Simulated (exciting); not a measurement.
# CsBr: the Br K edge from the Bethe–Salpeter equation, part 2 of 2

Aim: the Br K absorption edge of CsBr with the electron–hole interaction treated explicitly, and what each term of the kernel does.

exciting sodium; X-ray absorption, core-level Bethe-Salpeter equation, exchange and statically screened direct term, Tamm-Dancoff, all-electron LAPW+lo PBE.

So far. Step 5 (Independent particles): Maxima (height): 3.9 eV (0.67), 7.8 eV (0.46) and 18.0 eV (0.64). The spectrum differs from the singlet run by 56 % r.m.s. Moving the earlier curve by +3.0 eV leaves 27 %. The highest maximum lies at 3.9 eV (0.67), against 0.8 eV (1.00). Step 6 (Exchange alone): Maxima (height): 3.9 eV (0.67), 7.8 eV (0.46) and 18.0 eV (0.64). The spectrum is that of the independent-particle run within 1 %.

The database entry behind the starting cell differs from later determinations by our own check (0.1 to 0.3 % short, probably kX units), so it need not match the best structure at ambient conditions.

## Step 7: Shipped basis

Changed against the first singlet run: added local orbitals (Ha) from 0.9 to none.

The input, input.xml:

```
<input>
  <title>CsBr</title>
  <structure speciespath="." autormt="false" epslat="1.0e-5">
    <crystal>
      <basevect>8.0993661687 0.0000000000 0.0000000000</basevect>
      <basevect>0.0000000000 8.0993661687 0.0000000000</basevect>
      <basevect>0.0000000000 0.0000000000 8.0993661687</basevect>
    </crystal>
    <species speciesfile="Cs.xml" rmt="2.464">
      <atom coord="0.0000000000 0.0000000000 0.0000000000"/>
    </species>
    <species speciesfile="Br.xml" rmt="2.300">
      <atom coord="0.5000000000 0.5000000000 0.5000000000"/>
    </species>
  </structure>
  <groundstate do="skip" xctype="GGA_PBE" ngridk="3 3 3" rgkmax="7" gmaxvr="14" nempty="8" swidth="0.001" maxscl="100" epsengy="1e-5"/>
  <xs xstype="BSE" ngridk="4 4 4" ngridq="4 4 4" vkloff="0.097 0.273 0.493" rgkmax="7" nempty="44" gqmax="3" lmaxapwwf="5" lmaxemat="2" broad="0.04630" tevout="true">
    <energywindow intv="488.677 490.294" points="439"/>
    <screening screentype="full" nempty="67"/>
    <BSE xas="true" xasspecies="2" xasatom="1" xasedge="K" bsetype="singlet" nstlxas="1 40"/>
    <qpointset>
      <qpoint>0 0 0</qpoint>
    </qpointset>
    <plan>
      <doonly task="xsgeneigvec"/>
      <doonly task="writepmatxs"/>
      <doonly task="scrgeneigvec"/>
      <doonly task="scrwritepmat"/>
      <doonly task="screen"/>
      <doonly task="scrcoulint"/>
      <doonly task="exccoulint"/>
    </plan>
  </xs>
</input>
```

Launch:

```bash
> OMP_NUM_THREADS=1 mpirun -n 2 exciting
```

Numbers of over 12 decimals in the logs are rounded to 6 here.

The log of the run:

```text
| EXCITING SODIUM started for task xsgeneigvec ( 301)                          =
One-shot GS runs for BSE calculations
One-shot GS runs for k+qmt/2 grids
Info(xsgeneigvec): Generating eigenvectors for Q-point      1
Info(xsgeneigvec): Generation of eigenvectors finished
| EXCITING SODIUM started for task writepmatxs ( 320)                          =
Info(writepmatxs): Momentum matrix elements finished
| EXCITING SODIUM started for task scrgeneigvec ( 401)                         =
One-shot GS runs for BSE calculations
One-shot GS runs for k+qmt/2 grids
Info(xsgeneigvec): Generating eigenvectors for Q-point      1
Using screening GS parameters.
Info(xsgeneigvec): Generation of eigenvectors finished
| EXCITING SODIUM started for task scrwritepmat ( 420)                         =
Info(writepmatxs): Momentum matrix elements finished
Info(scrwritepmat): Momentum matrix elements for screening finished
| EXCITING SODIUM started for task screen ( 430)                               =
Info(screenlauncher): Calculating screening for unshifted q-grid.
Info(screenlauncher): Number of q points:      10
Info(screenlauncher): lowest (partially)  unoccupied state:     19
Info(screenlauncher): highest (partially) occupied state  :     18
Info(screenlauncher): number of occupied states considered:   18
Info(screenlauncher): number of unoccupied states considered:   68
Info(screenlauncher): Starting loop over q-points
Info(screenlauncher): Screening for unshifted q-grid finished
Info(screenlauncher): Screening finished
| EXCITING SODIUM started for task scrcoulint ( 440)                           =
Info(scrcoulintlauncher): Setting up screened Coulomb interaction matrix W.
Info(scrcoulintlauncher): Using momentum transfer vectors from list :   1 to  1
Info(scrcoulintlauncher): Calculating screened Coulomb interaction matrix W
Info(scrcoulintlauncher): Momentum transfer list index: iqmt=  1
Info(scrcoulintlauncher): Momentum transfer: vqmtl=   0.000   0.000   0.000
Info(scrcoulintlauncher): Calculating RR block of W
Info(scrcoulint): Inspecting occupations...
Info(setranges_modxs): Number of non-reduced k-points:       64
Info(setranges_modxs): Number of states considered:       63
Info(setranges_modxs): Number of (partially) occupied states:       18
Info(setranges_modxs): Highest (partially) occupied states:       18
Info(setranges_modxs): Number of (partially) unoccupied states:       45
Info(setranges_modxs): Lowest (partially) unoccupied states:       19
Info(scrcoulint): Selecting transitions...
Info(select_transitions): Inspecting transitions in the  band interval:
  lowest occupied state:   1
  highest occupied state:   2
  lowest unoccupied state:  19
  highest unoccupied state:  58
  Opening gap with a scissor of:      0.000/H      0.000/eV
Info(select_transitions): Number of participating transitions:    5120
Info(scrcoulint): Size of file SCCLI will be about     0.198364 GB
Info(scrcoulint): Using q-grid
Info(scrcoulint): Number of reduced q-points:     10
Info(scrcoulint): Number of non-reduced q-points:     64
Info(scrcoulint): Calculating W(G1,G2,qr) fourier coefficients
Info(scrcoulint): Calculating W matrix elements
Info(scrcoulintlauncher): Screened coulomb interaction finished for iqmt=   1
| EXCITING SODIUM started for task exccoulint ( 441)                           =
Info(exccoulintlauncher): Setting up exchange interaction matrix V.
Info(exccoulintlauncher): Using momentum transfer vectors from list :   1 to  1
Info(exccoulintlauncher):Calculating exchange interaction matrix V
Info(exccoulintlauncher): Momentum transfer list index: iqmt=  1
Info(exccoulintlauncher): Momentum transfer: vqmtl=   0.000   0.000   0.000
Info(exccoulintlauncher): Calculating RR block of V
Info(exccoulint): Inspecting occupations...
Info(setranges_modxs): Number of non-reduced k-points:       64
Info(setranges_modxs): Number of states considered:       63
Info(setranges_modxs): Number of (partially) occupied states:       18
Info(setranges_modxs): Highest (partially) occupied states:       18
Info(setranges_modxs): Number of (partially) unoccupied states:       45
Info(setranges_modxs): Lowest (partially) unoccupied states:       19
Info(exccoulint): Selecting transitions...
Info(select_transitions): Inspecting transitions in the  band interval:
  lowest occupied state:   1
  highest occupied state:   2
  lowest unoccupied state:  19
  highest unoccupied state:  58
  Opening gap with a scissor of:      0.000/H      0.000/eV
Info(select_transitions): Number of participating transitions:    5120
Info(exccoulint): Size of file EXCLI will be about     0.198364 GB
```

Wall time 64 min (2 MPI ranks of Intel Xeon at 2.50GHz (Skylake/Cascade Lake), shared host).

The run was cut off at its time limit.

## Step 8: From independent particles to the full kernel

```csv
level,curve passes 0.15 (eV),highest maximum (eV),its height
IP,0.1,3.9,0.67
RPA,0.1,3.9,0.67
singlet,-2.9,0.8,1.00
```

```csv
E (eV),IP,RPA,singlet
-9.0,0.02,0.02,0.03
-8.0,0.02,0.02,0.03
-7.0,0.02,0.02,0.04
-6.0,0.02,0.02,0.05
-5.0,0.03,0.03,0.07
-4.0,0.04,0.04,0.10
-3.0,0.05,0.05,0.15
-2.0,0.06,0.06,0.24
-1.0,0.09,0.09,0.47
0.0,0.15,0.15,0.86
1.0,0.26,0.26,1.00
2.0,0.41,0.41,0.87
3.0,0.58,0.58,0.63
4.0,0.66,0.66,0.46
5.0,0.56,0.56,0.41
6.0,0.44,0.44,0.45
7.0,0.44,0.44,0.44
8.0,0.46,0.46,0.40
9.0,0.44,0.44,0.36
10.0,0.43,0.43,0.31
11.0,0.35,0.35,0.31
12.0,0.29,0.29,0.40
13.0,0.32,0.32,0.46
14.0,0.39,0.39,0.52
15.0,0.45,0.45,0.54
16.0,0.53,0.53,0.52
17.0,0.61,0.61,0.46
18.0,0.64,0.64,0.39
19.0,0.61,0.61,0.35
20.0,0.59,0.59,0.31
21.0,0.56,0.56,0.26
22.0,0.49,0.49,0.22
```

## Step 9: Results

| Item | Value |
| --- | --- |
| absorber and edge | Br K, atom 2 |
| surroundings | 8 Cs at 3.71 Å (cubic, site symmetry m-3m) |
| first bright state | -0.20 eV from the Kohn–Sham onset, on this mesh |
| highest maximum | 0.8 eV |
| cost of the BSE run | 1.5 h on 2 MPI ranks of Intel Xeon at 2.50GHz (Skylake/Cascade Lake), shared host; the last task ran on as many threads |

What this shows: Is a core exciton bound? Undecided on this mesh: the first bright state (over 5 % of the brightest) lies at -0.20 eV from the Kohn–Sham onset and at -0.68 eV from the lowest bare transition of its own mesh; weaker or dark states reach down to -1.05 eV. Exchange alone changes the independent-particle spectrum by 0.0 % r.m.s. A mesh of 64 points doesn't converge binding energies, and fine structure above the first lines is partly noise of the mesh. Exchange and the short-range direct term aren't converged in the kernel cutoff. The zero comes from the unshifted 3×3×3 ground-state mesh; it is exact only where the band minimum lies on that mesh. The Kohn–Sham onset, 13310 eV, is no photon energy: the scale needs a rigid shift. No quasiparticle correction widens the gap or stretches the bands. Vibrations and energy-dependent lifetimes are left out. The structure is a published determination, not relaxed.

[Banner, clock and machine lines of the logs are left out without a mark of their own.]

[Logs are printed without paths, hosts, clocks, repeated set-up lines and the standing remarks that a program may print on its own settings, such as how far it seeks lower states.]

[Hosts, paths, dates, database ids (printed as entryN), source tags and the programs' standing remarks are cut or masked in the printed files.]
